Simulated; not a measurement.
**AlNi: what the settings do to the optical spectrum**

Settings are changed, step by step, from a base run on AlNi. The cell comes from an older database entry, whose edges can differ from later determinations, mostly by under a per cent.

Method: DFT, PBE, plane-wave PAW, default files, scalar-relativistic, independent-particle optical response without local fields.

This is a report of a sequence of runs, with most program output left out.

The database entry behind the starting cell differs from later determinations by our own check (about 0.2 % short), so it need not match the best structure at ambient conditions.

## 1. Starting point

Symmetry: Pm-3m, No. 221, cubic system. The conventional cell has a = 2.881 Å, b = 2.881 Å, c = 2.881 Å, α = 90.00°, β = 90.00°, γ = 90.00°. Nearest to Ni lie 8 Al at 2.50 Å. Al has 8 Ni at 2.50 Å nearest. Farther neighbours are not listed.

## 2. Spectrum

With the density converged, the vertical transitions are summed over the zone.

input.yaml reads:

```yaml
crystal:
  lattice:
    - [2.881, 0.0, 0.0]
    - [0.0, 2.881, 0.0]
    - [0.0, 0.0, 2.881]
  atoms:
    - { symbol: Ni, position: [0.5, 0.5, 0.5] }
    - { symbol: Al, position: [0.0, 0.0, 0.0] }
kpoints:
  mp_grid: { grid: [10, 10, 10] }
scf:
  occupations: { method: fermi_dirac, width: 0.05 }
hamiltonian:
  xc: pbe
  pseudopotentials: { kind: paw }
output:
  optics:
    e_range: [0, 20]
    de: 0.05
    sigma: 0.1
    drude_damping: 0.03
    nscf_kmesh: { grid: [12, 12, 12] }
    bands: { spectra_wanted_up_to: 20 }
```

Launch:

```
$ dft run input.yaml --threads 4 --pin off --max-ram 8192MiB --backend cpu --events-out ev --progress --plain --runs-dir out
```

Run time: 4.4 s. Hardware: 4 threads of Intel Xeon 6975P-C (Granite Rapids), shared host; peak memory 0.84 GiB; 15 s of CPU time.

This run has no spin polarisation, although Ni can carry a moment.

This step gave:

```
main peak of the optical conductivity above 1 eV, first axis : 4.233 eV
Drude plasma energy, first axis                              : 7.143 eV
bands summed                                                 : 27
spectra valid up to                                          : 26.17 eV
program's estimate of the k-sum error in Im epsilon          : 0.32 %
electrons in the f-sum                                       : 8.383
```

The Im ε, any direction has structure finer than the step of the table below, so its rows give means over 0.5 eV, whole bins alone (the curve runs from 0.3 to 20 eV). Peaks (eV: height): 2.50: 18.7, 4.25: 19.6, 5.55: 11.3.

Im ε, any direction against photon energy; means over each step:

```tsv
photon energy (eV)	Im ε, any direction
1.0	3.78
1.5	4.54
2.0	8.94
2.5	17.0
3.0	9.20
3.5	6.63
4.0	10.4
4.5	12.1
5.0	8.93
5.5	10.9
6.0	9.84
6.5	7.20
7.0	5.97
7.5	6.41
8.0	5.53
8.5	4.27
9.0	3.57
9.5	2.89
10.0	2.38
10.5	2.10
11.0	2.06
11.5	1.86
12.0	1.51
12.5	1.19
13.0	0.974
13.5	0.930
14.0	0.878
14.5	0.802
15.0	0.759
15.5	0.751
16.0	0.738
16.5	0.634
17.0	0.583
17.5	0.665
18.0	0.647
18.5	0.575
19.0	0.542
19.5	0.482
```

## 3. Functional LDA

The cell stays as it is, so only the potential changes with the functional.

This step: DFT, LDA, plane-wave PAW, default files, scalar-relativistic, independent-particle optical response without local fields.

Edit input.yaml of step 2 so:

```diff
@@ -13,3 +13,3 @@
 hamiltonian:
-  xc: pbe
+  xc: lda
   pseudopotentials: { kind: paw }
```

It took 4.4 s on 4 threads; peak memory 0.85 GiB; 15 s of CPU time.

Read-outs, printed or worked out from the files:

```
main peak of the optical conductivity above 1 eV, first axis : 4.215 eV
Drude plasma energy, first axis                              : 7.216 eV
spectra valid up to                                          : 26.23 eV
electrons in the f-sum                                       : 8.348
```

The Im ε has structure finer than the step of the table below, so its rows give means over 0.5 eV, whole bins alone (the curve runs from 0.3 to 20 eV). Peaks (eV: height): base run 2.50: 18.7, 4.25: 19.6, 5.55: 11.3; functional LDA 2.50: 19.0, 4.20: 19.6.

The runs together. Table of Im ε by photon energy; means over each step:

```tsv
photon energy (eV)	base run	functional LDA
1.0	3.78	3.69
1.5	4.54	4.45
2.0	8.94	9.10
2.5	17.0	17.3
3.0	9.20	9.26
3.5	6.63	6.66
4.0	10.4	10.8
4.5	12.1	11.9
5.0	8.93	9.03
5.5	10.9	10.6
6.0	9.84	9.50
6.5	7.20	7.05
7.0	5.97	5.92
7.5	6.41	6.51
8.0	5.53	5.32
8.5	4.27	4.16
9.0	3.57	3.48
9.5	2.89	2.83
10.0	2.38	2.32
10.5	2.10	2.07
11.0	2.06	2.01
11.5	1.86	1.87
12.0	1.51	1.50
12.5	1.19	1.19
13.0	0.974	0.976
13.5	0.930	0.931
14.0	0.878	0.875
14.5	0.802	0.802
15.0	0.759	0.762
15.5	0.751	0.756
16.0	0.738	0.736
16.5	0.634	0.626
17.0	0.583	0.575
17.5	0.665	0.663
18.0	0.647	0.635
18.5	0.575	0.563
19.0	0.542	0.537
19.5	0.482	0.480
```

The conductivity's main peak above 1 eV goes from 4.23 to 4.21 eV and the Drude plasma energy along the first axis goes from 7.14 to 7.22 eV, at about the same cost.

## 4. Functional r2SCAN

The geometry of step 2 again, with the functional and the cutoff changed.

One rung up from the GGA: a meta-GGA.

This step: DFT, r2SCAN, plane-wave PAW, default files, scalar-relativistic, independent-particle optical response without local fields.

Edit input.yaml of step 3 so:

```diff
@@ -13,3 +13,3 @@
 hamiltonian:
-  xc: lda
+  xc: r2scan
   pseudopotentials: { kind: paw }
```

Total energies of two functionals don't compare. The cutoff isn't typed and follows the default for these files.

It took 9.3 s on 4 threads; peak memory 1.1 GiB; 35 s of CPU time.

Read-outs, printed or worked out from the files:

| Item | Value |
| --- | --- |
| main peak of the optical conductivity above 1 eV, first axis | 4.453 eV |
| Drude plasma energy, first axis | 7.215 eV |
| spectra valid up to | 27.86 eV |
| program's estimate of the k-sum error in Im epsilon | 0.11 % |
| electrons in the f-sum | 8.834 |

The Im ε has structure finer than the step of the table below, so its rows give means over 0.5 eV, whole bins alone (the curve runs from 0.3 to 20 eV). Peaks (eV: height): base run 2.50: 18.7, 4.25: 19.6, 5.55: 11.3; functional r2SCAN 2.65: 17.3, 4.45: 19.6, 5.95: 10.9.

The runs together. Im ε against photon energy; means over each step:

```tsv
photon energy (eV)	base run	functional r2SCAN
1.0	3.78	3.65
1.5	4.54	4.29
2.0	8.94	6.86
2.5	17.0	14.6
3.0	9.20	10.9
3.5	6.63	6.79
4.0	10.4	6.39
4.5	12.1	14.0
5.0	8.93	8.45
5.5	10.9	8.70
6.0	9.84	10.7
6.5	7.20	8.65
7.0	5.97	6.41
7.5	6.41	5.45
8.0	5.53	5.38
8.5	4.27	5.57
9.0	3.57	4.21
9.5	2.89	3.52
10.0	2.38	2.86
10.5	2.10	2.38
11.0	2.06	2.05
11.5	1.86	1.99
12.0	1.51	1.87
12.5	1.19	1.53
13.0	0.974	1.23
13.5	0.930	0.986
14.0	0.878	0.859
14.5	0.802	0.864
15.0	0.759	0.800
15.5	0.751	0.748
16.0	0.738	0.698
16.5	0.634	0.716
17.0	0.583	0.696
17.5	0.665	0.604
18.0	0.647	0.579
18.5	0.575	0.641
19.0	0.542	0.637
19.5	0.482	0.572
```

The conductivity's main peak above 1 eV goes from 4.23 to 4.45 eV and the Drude plasma energy along the first axis goes from 7.14 to 7.21 eV, at 2.1 times the base run's time.

## 5. Cost and result

Times are for 4 threads of Intel Xeon 6975P-C (Granite Rapids), shared host. The runs compared:

```tsv
no.	run	main peak of the optical conductivity above 1 eV, first axis (eV)	Drude plasma energy, first axis (eV)	time	memory (GiB)
1	spectrum	4.233	7.143	4.4 s	0.84
2	functional LDA	4.215	7.216	4.4 s	0.85
3	functional r2SCAN	4.453	7.215	9.3 s	1.1
```

## 6. Outcome

```
main peak of the optical conductivity above 1 eV, first axis : 4.23 eV
Drude plasma energy, first axis                              : 7.14 eV
```

In words: The Drude plasma energy along the first axis moves most in “functional LDA” (+1 %) and “functional r2SCAN” (+1 %). Along x the bare Drude plasma energy is 7.1 eV; Re ε first rises through zero at 1.76 eV, far lower, because interband transitions screen the carriers. Im ε is 5.3 there, so the loss peak at that energy is weak. In the base run ε includes the program's bounded estimate of what the bands above those summed add. The carriers' damping of 0.03 eV is typed, not computed; at 0.8 eV the carriers give 69 % of Im ε along the first axis; the rest comes from the sum over bands, which at low energy also holds close bands and the noise of the mesh. The run has no spin polarisation; magnetic order or correlation, untested here, could change the spectrum. The Fermi-Dirac width of 0.05 eV acts as an electron temperature of 580 K in the carriers' term.

[Logs are printed without paths, hosts, clocks, repeated set-up lines and the standing remarks that a program may print on its own settings, such as how far it seeks lower states.]

[Hosts, paths, dates, database ids (printed as entryN), source tags and the programs' standing remarks are cut or masked in the printed files.]
